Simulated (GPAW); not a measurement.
# Core-hole calculation of the Li K edge in LiB (P6_3/mmc)

What does one-electron theory with a core hole give for the Li K edge of LiB (P6_3/mmc)?

Method: X-ray absorption from dipole matrix elements to empty bands, plane-wave PAW LDA, in GPAW 26.7.0.

### 1. The starting structure

It takes space group P6_3/mmc (No. 194, hexagonal). The conventional cell has a = 4.010 Å, b = 4.010 Å, c = 3.095 Å, α = 90.00°, β = 90.00°, γ = 120.00°. Nearest to B lie 2 B at 1.55 Å and 9 Li at 2.32 to 2.78 Å. Nearest to Li lie 9 B at 2.32 to 2.78 Å and 6 Li at 2.78 Å. Farther neighbours are not listed.

As a file:

```cif
data_structure
_symmetry_space_group_name_H-M 'P6_3/mmc'
_symmetry_Int_Tables_number 194
_cell_length_a 4.0097
_cell_length_b 4.0097
_cell_length_c 3.0954
_cell_angle_alpha 90.000
_cell_angle_beta 90.000
_cell_angle_gamma 120.000
_cell_volume 43.10
loop_
_atom_site_label
_atom_site_type_symbol
_atom_site_symmetry_multiplicity
_atom_site_Wyckoff_symbol
_atom_site_fract_x
_atom_site_fract_y
_atom_site_fract_z
_atom_site_occupancy
B1 B 2 b 0.00000 0.00000 0.75000 1
Li1 Li 2 c 0.66667 0.33333 0.75000 1
```

### 2. Ground state of the crystal

The ground state comes first: it tells whether the system has a gap, which decides how the excited electron is treated.

scf.py reads:

```python
import numpy as np
from ase import Atoms
from ase.parallel import parprint, paropen
from gpaw import GPAW, PW, FermiDirac, Mixer, MixerDif, setup_paths
from gpaw.test import gen
setup_paths.insert(0, '.')
gen('Li', name='nch1s', xcname='LDA', corehole=(1, 0, 0), write_xml=True)
from gpaw.mpi import world
world.barrier()

atoms = Atoms('B2Li2',
    cell=[[4.00970383, 0, 0],
     [-2.00485191, 3.47250537, 0],
     [0, 0, 3.09538022]],
    scaled_positions=[[0, 0, 0.75],
     [0, 0, 0.25],
     [0.66666667, 0.33333333, 0.75],
     [0.33333333, 0.66666667, 0.25]],
    pbc=True)
atoms.calc = calc = GPAW(legacy_gpaw=True, mode=PW(500), xc='LDA', setups={2: 'nch1s'},
    kpts={'size': (7, 7, 8), 'gamma': True}, occupations=FermiDirac(0.05),
    charge=0, mixer=Mixer(0.1, 5, 50), maxiter=150,
    convergence={'density': 0.0001}, txt='scf.txt')
energy = atoms.get_potential_energy() + calc.get_reference_energy()
ef = calc.get_fermi_level()
out = dict(energy=energy, fermi=ef, forces=atoms.get_forces().tolist())
parprint(f'all-electron energy {energy:.4f} eV, Fermi level {ef:.4f} eV')
ev = np.array([[calc.get_eigenvalues(k, s) for k in range(len(calc.get_ibz_k_points()))] for s in range(calc.get_number_of_spins())])
out['homo'], out['lumo'], out['counts'] = ev[ev < ef].max(), ev[ev > ef].min(), sorted(set((ev < ef).sum((0, 2)).tolist()))
out['filled'] = (ev[:, 0] < ef).sum(1).tolist()
import json
with paropen('out.json', 'w') as f:
    json.dump(out, f)
```

On the command line:

```console
> OMP_NUM_THREADS=1 mpirun -n 4 gpaw python scf.py
```

Numbers of over 12 decimals in the logs are rounded to 6 here.

The log of the run:

```text
Input parameters:
  convergence: {density: 0.0001}
  kpts: {gamma: True,
         size: (7, 7, 8)}
  maxiter: 150
  mixer: {backend: pulay,
          beta: 0.1,
          method: separate,
          nmaxold: 5,
          weight: 50}
  mode: {ecut: 500.0,
         name: pw}
  occupations: {fixmagmom: False,
                name: fermi-dirac,
                width: 0.05}
  setups: {2: nch1s}

Initialize ...

[... PAW data sets ...]

Reference energy: -1724.446168  # eV

Spin-paired calculation

[... convergence settings ...]
Symmetries present (total): 1
  [... symmetry matrices ...]

392 k-points: 7 x 7 x 8 Monkhorst-Pack grid + [0.000000,0.000000,1/16]
197 k-points in the irreducible part of the Brillouin zone
       k-points in crystal coordinates                weights
   0:     0.00000000    0.00000000    0.00000000          1/392
   1:     0.00000000    0.00000000    0.12500000          2/392
   2:     0.00000000    0.00000000    0.25000000          2/392
   3:     0.00000000    0.00000000    0.37500000          2/392
   4:     0.00000000    0.00000000    0.50000000          1/392
   5:     0.00000000    0.14285714   -0.37500000          2/392
   6:     0.00000000    0.14285714   -0.25000000          2/392
   7:     0.00000000    0.14285714   -0.12500000          2/392
   8:     0.00000000    0.14285714    0.00000000          2/392
   9:     0.00000000    0.14285714    0.12500000          2/392
          ...
 196:     0.42857143    0.42857143    0.50000000          2/392

Wave functions: Plane wave expansion
  Cutoff energy: 500.000 eV
  Number of coefficients (min, max): 1080, 1116
  Pulay-stress correction: 0.000000 eV/Ang^3 (de/decut=0.000000)
  Using FFTW library
  Wavefunction extrapolation:
    Improved wavefunction reuse through dual PAW basis

Occupation numbers: Fermi-Dirac:
  width: 0.0500  # eV

Eigensolver
   Davidson(niter=2)

Densities:
  Coarse grid: 21*21*16 grid
  Fine grid: 42*42*32 grid
  Total Charge: 0.000000

Density mixing:
  Method: separate
  Backend: pulay
  Linear mixing parameter: 0.1
  old densities: 5
  Width of damping distribution: 1.1
  Damping of long wavelength oscillations: 50

[... Hamiltonian set-up ...]
Number of atoms: 4
Number of atomic orbitals: 16
Number of bands in calculation: 9
Number of valence electrons: 8
Bands to converge: occupied

... initialized

Initializing position-dependent things.

Density initialized from atomic densities
Creating initial wave functions:
  9 bands from LCAO basis set

       B     Li
         Li
       B

Atomic positions and initial magnetic moments

Positions:
   0 B      0.000000    0.000000    2.321535    ( 0.0000,  0.0000,  0.0000)
   1 B      0.000000    0.000000    0.773845    ( 0.0000,  0.0000,  0.0000)
   2 Li     2.004852    1.157502    2.321535    ( 0.0000,  0.0000,  0.0000)
   3 Li    -0.000000    2.315004    0.773845    ( 0.0000,  0.0000,  0.0000)

Unit cell:
           periodic     x           y           z      points  spacing
  1. axis:    yes    4.009704    0.000000    0.000000    21     0.1654
  2. axis:    yes   -2.004852    3.472505    0.000000    21     0.1654
  3. axis:    yes    0.000000    0.000000    3.095380    16     0.1935

  Lengths:   4.009704   4.009704   3.095380
  Angles:   90.000000  90.000000 120.000000

Effective grid spacing dv^(1/3) = 0.1828

iter:   1   -20.973992
iter:   2   -20.469896   -1.18  -0.68
iter:   3   -19.606860   -0.80  -0.76
iter:   4   -19.628123   -1.86  -1.29
iter:   5   -19.584845   -2.30  -1.29
iter:   6   -19.583481   -3.20  -2.11
iter:   7   -19.583841c  -4.23  -2.46
iter:   8   -19.583566c  -4.38  -2.54
iter:   9   -19.583567c  -5.84  -3.50
iter:  10   -19.583566c  -6.27  -3.41
iter:  11   -19.583566c  -7.80c -4.24c

Converged after 11 iterations.

Dipole moment: (-0.001113, 0.000643, -0.000119) |e|*Ang

Energy contributions relative to reference atoms: (reference = -1724.446168)

Kinetic:        +18.874663
Potential:      -16.135798
External:        +0.000000
XC:             -22.309417
Entropy (-ST):   -0.004265
Local:           -0.010881
SIC:             +0.000000
--------------------------
Free energy:    -19.585698
Extrapolated:   -19.583566

Showing only first 2 kpts
 Kpt  Band  Eigenvalues  Occupancy
  0     2      1.08889    2.00000
  0     3      1.08889    2.00000
  0     4      6.48618    0.00000
  0     5      7.11255    0.00000

  1     2      1.32225    2.00000
  1     3      1.32225    2.00000
  1     4      6.50801    0.00000
  1     5      7.33470    0.00000

Fermi level: 3.58841

No gap
No difference between direct/indirect transitions

Forces in eV/Ang:
  0 B    -0.00000   -0.00000    0.00000
  1 B    -0.00000    0.00000   -0.00000
  2 Li    0.00000    0.00000    0.00000
  3 Li   -0.00000    0.00000   -0.00000
Scalar-relativistic atomic LDA calculation for Li (Lithium, Z=3)
Core hole in 1s state (1s occupation: 2.0)
300 radial gridpoints.
|------------------------------------------------|
|------------------------------------------------|
[... the atom generator's iteration count ...]

Energy contributions:
-------------------------
Kinetic:       +7.239206
XC:            -1.652020
Potential:    -12.922674
-------------------------
Total:         -7.335488

state      eigenvalue         ekin         rmax
-----------------------------------------------
1s^2.0 :    -1.878344     3.502985        0.365
2s^1.0 :    -0.105610     0.233235        3.124
2p^0.0 :    -0.041382     0.137004        3.898
-----------------------------------------------
(units: Bohr and Hartree)

Generating PAW setup
Kinetic energy of the core from tauc = 7.006868
Cutoffs:
rc(s)=2.000
rc(p)=2.000
rc(d)=2.000
rc(vbar)=1.800
rc(comp)=2.000
rc(nct)=2.000

Kinetic energy of the core states: 7.005971
Charge: 0.0
Core electrons: 2.0
Valence electrons: 1.0
Pseudo-core charge: 0.168869
Shape function alpha=2.500
Pseudo-electron charge 1.164086
state    eigenvalue         norm
--------------------------------
2s(1) :    -0.105610     0.995217
*s    :     0.894390
2p(0) :    -0.041382     0.995581
*p    :     0.958618
*d    :     0.000000
--------------------------------

Diagonalizing with gridspacing h=0.050

state   all-electron     PAW
-------------------------------
2s:      -0.105610    -0.105589
2p:      -0.041382    -0.041286
*d:                    0.026692
*f:                    0.061621
-------------------------------
all-electron energy -1744.0297 eV, Fermi level 3.5884 eV
```

Run time: 8.5 s. Hardware: 4 MPI ranks of Arm Neoverse V2, shared host; peak memory 0.19 GiB.

The mesh shows no gap, so the system is treated as a metal and the core electron is put at the Fermi level (neutral cell).

### 3. Spectrum without a core hole, Li atom 3

This cheap baseline ignores the attraction of the hole: it shows the absorber's empty states as they are in the ground state. The data set with a hole of occupation 0 only carries the core orbital.

The absorber has 3 B at 2.32 Å (trigonal planar, site symmetry -6m2).

xas.py reads:

```python
import numpy as np
from ase import Atoms
from ase.parallel import parprint, paropen
from gpaw import GPAW, PW, FermiDirac, Mixer, MixerDif, setup_paths
from gpaw.test import gen
setup_paths.insert(0, '.')
gen('Li', name='nch1s', xcname='LDA', corehole=(1, 0, 0), write_xml=True)
from gpaw.mpi import world
world.barrier()

atoms = Atoms('B2Li2',
    cell=[[4.00970383, 0, 0],
     [-2.00485191, 3.47250537, 0],
     [0, 0, 3.09538022]],
    scaled_positions=[[0, 0, 0.75],
     [0, 0, 0.25],
     [0.66666667, 0.33333333, 0.75],
     [0.33333333, 0.66666667, 0.25]],
    pbc=True)
atoms.calc = calc = GPAW(legacy_gpaw=True, mode=PW(500), xc='LDA', setups={2: 'nch1s'},
    kpts={'size': (10, 10, 11), 'gamma': True}, occupations=FermiDirac(0.1),
    charge=0, mixer=Mixer(0.1, 5, 50), maxiter=150,
    convergence={'density': 0.0001}, txt='scf.txt')
energy = atoms.get_potential_energy() + calc.get_reference_energy()
ef = calc.get_fermi_level()
out = dict(energy=energy, fermi=ef, forces=atoms.get_forces().tolist())
parprint(f'all-electron energy {energy:.4f} eV, Fermi level {ef:.4f} eV')
ev = np.array([[calc.get_eigenvalues(k, s) for k in range(len(calc.get_ibz_k_points()))] for s in range(calc.get_number_of_spins())])
out['homo'], out['lumo'], out['counts'] = ev[ev < ef].max(), ev[ev > ef].min(), sorted(set((ev < ef).sum((0, 2)).tolist()))
out['filled'] = (ev[:, 0] < ef).sum(1).tolist()

from ase.units import Ha
from gpaw.xas import dipole_matrix_elements
nb = int(calc.get_number_of_electrons() / 2) + 29
top = nb
nscf = calc.fixed_density(kpts={'size': (9, 9, 10), 'gamma': True},
    convergence={'eigenstates': 1.0}, txt='nscf.txt')
nscf.diagonalize_full_hamiltonian(nbands=nb)
cell = atoms.cell.array
ops = [cell.T @ U.T @ np.linalg.inv(cell.T) for U in nscf.wfs.kd.symmetry.op_scc]
E = np.arange(-25, 34, 0.1)
fwhm = np.interp(E, [4, 25], [0.9, 3.5])
Y, X, zero, highest = 0, 0, 1e9, 1e9
for spin in range(nscf.get_number_of_spins()):
    wfs = nscf.wfs
    A = dipole_matrix_elements(wfs.setups[2])
    eps = np.zeros((wfs.kd.nibzkpts, nb))
    d = np.zeros((3, A.shape[1], wfs.kd.nibzkpts, nb), complex)
    for kpt in wfs.kpt_u:
        if kpt.s == spin and 2 in kpt.P_ani:
            eps[kpt.k] = kpt.eps_n * Ha
            d[:, :, kpt.k] = (kpt.weight * wfs.nspins / 2) ** 0.5 * np.inner(A, kpt.P_ani[2])
    world.sum(eps)
    world.sum(d)
    T = np.einsum('amkn,bmkn->abkn', d, d.conj()).real
    T = sum(np.einsum('ai,ijkn,bj->abkn', R, T, R) for R in ops) / len(ops)
    empty = eps > ef
    zero, highest = min(zero, eps[empty].min()), min(highest, eps[:, top - 1].min())
    lines = [(eps, T, empty)] if spin == 0 else lines + [(eps, T, empty)]
for eps, T, empty in lines:
    f = np.einsum('aakn->akn', T).reshape(3, -1)
    x = eps.ravel() - zero
    w = np.interp(x, E, fwhm) / 2.35482
    g = np.exp(-0.5 * ((E[:, None] - x) / w) ** 2) / (w * (2 * np.pi) ** 0.5)
    Y = Y + (f * empty.ravel()) @ g.T
    X = X + (f * ~empty.ravel()) @ g.T
out.update(E=E.round(2).tolist(), xas=Y.tolist(), xes=X.tolist(), zero=zero, valid=highest - zero, nk=len(eps), nb=nb)
for i in range(0, len(E), 10):
    parprint(f'{E[i]:7.2f}', *(f'{v:10.3e}' for v in Y[:, i]))
import json
with paropen('out.json', 'w') as f:
    json.dump(out, f)
```

On the command line:

```console
> OMP_NUM_THREADS=1 mpirun -n 4 gpaw python xas.py
```

The log of the run:

```text
Input parameters:
  convergence: {density: 0.0001}
  kpts: {gamma: True,
         size: (10, 10, 11)}
  maxiter: 150
  mixer: {backend: pulay,
          beta: 0.1,
          method: separate,
          nmaxold: 5,
          weight: 50}
  mode: {ecut: 500.0,
         name: pw}
  occupations: {fixmagmom: False,
                name: fermi-dirac,
                width: 0.1}
  setups: {2: nch1s}

Initialize ...

[...]
*p    :     0.958618
*d    :     0.000000
--------------------------------

Diagonalizing with gridspacing h=0.050

state   all-electron     PAW
-------------------------------
2s:      -0.105610    -0.105589
2p:      -0.041382    -0.041286
*d:                    0.026692
*f:                    0.061621
-------------------------------
all-electron energy -1744.0200 eV, Fermi level 3.3887 eV
[...]
32.00  1.980e-03  1.980e-03  2.315e-03
  33.00  1.944e-03  1.944e-03  2.078e-03
[key lines of the parts left out:]
Converged after 11 iterations.
Dipole moment: (-0.001141, 0.000659, -0.000300) |e|*Ang
Free energy:    -19.583528
Fermi level: 3.38870
```

Wall time 5.8 min (4 MPI ranks); peak memory 0.47 GiB.

The Li K spectrum, Li atom 3, no core hole (energy from the lowest empty level; intensity scaled to a mean of 1 over the first 20 eV; polarised curves are means over the symmetry-equivalent atoms):

```tsv
E (eV)	isotropic	ε ⊥ c	ε ∥ c
-2.0	0.00	0.00	0.00
-1.5	0.00	0.00	0.00
-1.0	0.00	0.00	0.00
-0.5	0.02	0.01	0.02
0.0	0.11	0.09	0.14
0.5	0.19	0.17	0.24
1.0	0.18	0.14	0.26
1.5	0.22	0.15	0.38
2.0	0.28	0.19	0.45
2.5	0.30	0.22	0.46
3.0	0.44	0.38	0.56
3.5	0.65	0.62	0.72
4.0	0.83	0.84	0.81
4.5	1.04	1.05	1.03
5.0	1.15	1.13	1.19
5.5	1.13	1.11	1.18
6.0	1.05	1.00	1.13
6.5	0.95	0.93	0.99
7.0	0.82	0.89	0.69
7.5	0.73	0.89	0.39
8.0	0.79	1.00	0.36
8.5	0.93	1.09	0.62
9.0	1.02	1.04	0.98
9.5	0.97	0.84	1.23
10.0	0.93	0.65	1.47
10.5	1.07	0.65	1.90
11.0	1.39	0.86	2.44
11.5	1.76	1.21	2.86
12.0	2.03	1.59	2.93
12.5	2.13	1.90	2.60
13.0	2.11	2.14	2.05
13.5	2.01	2.25	1.53
14.0	1.84	2.19	1.13
14.5	1.63	2.02	0.86
15.0	1.43	1.83	0.65
15.5	1.25	1.64	0.48
16.0	1.08	1.43	0.36
16.5	0.90	1.20	0.29
17.0	0.75	0.98	0.29
17.5	0.66	0.82	0.35
18.0	0.64	0.73	0.45
18.5	0.67	0.71	0.57
19.0	0.72	0.74	0.68
19.5	0.76	0.77	0.75
20.0	0.79	0.80	0.79
20.5	0.80	0.81	0.80
21.0	0.79	0.80	0.79
21.5	0.77	0.76	0.79
22.0	0.74	0.71	0.78
22.5	0.69	0.66	0.77
23.0	0.66	0.60	0.76
23.5	0.63	0.56	0.76
24.0	0.61	0.53	0.77
24.5	0.61	0.52	0.79
25.0	0.62	0.53	0.81
25.5	0.63	0.54	0.82
26.0	0.65	0.56	0.83
26.5	0.65	0.57	0.82
27.0	0.66	0.58	0.81
27.5	0.66	0.59	0.79
28.0	0.65	0.59	0.78
28.5	0.65	0.59	0.76
29.0	0.64	0.59	0.75
29.5	0.63	0.58	0.73
30.0	0.61	0.56	0.71
30.5	0.60	0.55	0.69
31.0	0.58	0.53	0.67
31.5	0.56	0.53	0.64
```

Main maxima below 24 eV (height): 5.1 eV (1.15), 9.0 eV (1.02), 12.6 eV (2.14) and 20.5 eV (0.80). A K edge sees empty p states on the absorber.

The same matrix elements for filled bands give the Li K emission of Li atom 3 (ground-state approximation; energy from the lowest empty level, largest value 1):

```tsv
E (eV)	emission
-24.00	0.00
-23.25	0.00
-22.50	0.00
-21.75	0.00
-21.00	0.00
-20.25	0.00
-19.50	0.00
-18.75	0.00
-18.00	0.00
-17.25	0.00
-16.50	0.00
-15.75	0.00
-15.00	0.00
-14.25	0.00
-13.50	0.00
-12.75	0.00
-12.00	0.00
-11.25	0.00
-10.50	0.03
-9.75	0.22
-9.00	0.21
-8.25	0.14
-7.50	0.12
-6.75	0.09
-6.00	0.08
-5.25	0.10
-4.50	0.32
-3.75	0.67
-3.00	0.98
-2.25	0.92
-1.50	0.81
-0.75	0.44
0.00	0.14
0.75	0.01
1.50	0.00
2.25	0.00
3.00	0.00
```

Emission maxima: -9.4 eV (0.26) and -2.8 eV (1.00).

### 4. Supercell without a hole, the energy reference

The photon energy needs a difference of total energies, so the cell and mesh of the coming hole run are first run without a hole.

scf.py, as its differences from that of step 2:

```diff
@@ -10,13 +10,33 @@
 
-atoms = Atoms('B2Li2',
-    cell=[[4.00970383, 0, 0],
-     [-2.00485191, 3.47250537, 0],
-     [0, 0, 3.09538022]],
-    scaled_positions=[[0, 0, 0.75],
-     [0, 0, 0.25],
-     [0.66666667, 0.33333333, 0.75],
-     [0.33333333, 0.66666667, 0.25]],
+atoms = Atoms('B12Li12',
+    cell=[[0, -6.94501075, 0],
+     [6.01455574, -3.47250537, 0],
+     [-2.00485191, 3.47250537, 6.19076044]],
+    scaled_positions=[[0.125, 0.125, 0.375],
+     [0.45833333, 0.45833333, 0.375],
+     [0.29166667, 0.29166667, 0.875],
+     [0.79166667, 0.79166667, 0.375],
+     [0.625, 0.625, 0.875],
+     [0.95833333, 0.95833333, 0.875],
+     [0.04166667, 0.04166667, 0.125],
+     [0.375, 0.375, 0.125],
+     [0.20833333, 0.20833333, 0.625],
+     [0.70833333, 0.70833333, 0.125],
+     [0.54166667, 0.54166667, 0.625],
+     [0.875, 0.875, 0.625],
+     [0.79166667, 0.45833333, 0.375],
+     [0.125, 0.79166667, 0.375],
+     [0.95833333, 0.625, 0.875],
+     [0.45833333, 0.125, 0.375],
+     [0.29166667, 0.95833333, 0.875],
+     [0.625, 0.29166667, 0.875],
+     [0.70833333, 0.04166667, 0.125],
+     [0.04166667, 0.375, 0.125],
+     [0.875, 0.20833333, 0.625],
+     [0.375, 0.70833333, 0.125],
+     [0.20833333, 0.54166667, 0.625],
+     [0.54166667, 0.875, 0.625]],
     pbc=True)
-atoms.calc = calc = GPAW(legacy_gpaw=True, mode=PW(500), xc='LDA', setups={2: 'nch1s'},
-    kpts={'size': (7, 7, 8), 'gamma': True}, occupations=FermiDirac(0.05),
+atoms.calc = calc = GPAW(legacy_gpaw=True, mode=PW(500), xc='LDA', setups={12: 'nch1s'},
+    kpts={'size': (5, 5, 5), 'gamma': True}, occupations=FermiDirac(0.1),
     charge=0, mixer=Mixer(0.1, 5, 50), maxiter=150,
```

On the command line:

```console
> OMP_NUM_THREADS=1 mpirun -n 4 gpaw python scf.py
```

The log of the run:

```text
Input parameters:
  convergence: {density: 0.0001}
  kpts: {gamma: True,
         size: (5, 5, 5)}
  maxiter: 150
  mixer: {backend: pulay,
          beta: 0.1,
          method: separate,
          nmaxold: 5,
          weight: 50}
  mode: {ecut: 500.0,
         name: pw}
  occupations: {fixmagmom: False,
                name: fermi-dirac,
                width: 0.1}
  setups: {12: nch1s}

Initialize ...

[...]
--------------------------------
2s(1) :    -0.105610     0.995217
*s    :     0.894390
2p(0) :    -0.041382     0.995581
*p    :     0.958618
*d    :     0.000000
--------------------------------

Diagonalizing with gridspacing h=0.050

state   all-electron     PAW
-------------------------------
2s:      -0.105610    -0.105589
2p:      -0.041382    -0.041286
*d:                    0.026692
*f:                    0.061621
-------------------------------
all-electron energy -10463.9617 eV, Fermi level 3.4336 eV
[key lines of the parts left out:]
Converged after 14 iterations.
Dipole moment: (-0.000114, 0.002828, 0.000793) |e|*Ang
Free energy:   -117.349910
Fermi level: 3.43359
```

Elapsed: 82 s, on 4 MPI ranks; peak memory 0.45 GiB; 5.4 min of CPU time.

Reference energy: -10463.962 eV with the cores included.

(Part 1 of 2 ends here.)

[Banner, clock and machine lines of the logs are left out without a mark of their own.]

[Logs are printed without paths, hosts, clocks, repeated set-up lines and the standing remarks that a program may print on its own settings, such as how far it seeks lower states.]

[Hosts, paths, dates, database ids (printed as entryN), source tags and the programs' standing remarks are cut or masked in the printed files.]

[Lists of maxima count a maximum above −3 eV only where it reaches 4 % of the highest in the window and stands out from its surroundings by 2 % of it (1.5 % where it reaches 55 %); shoulders and weaker maxima are passed over, and of the rest the first, up to two pre-edge ones and the few strongest are named.]
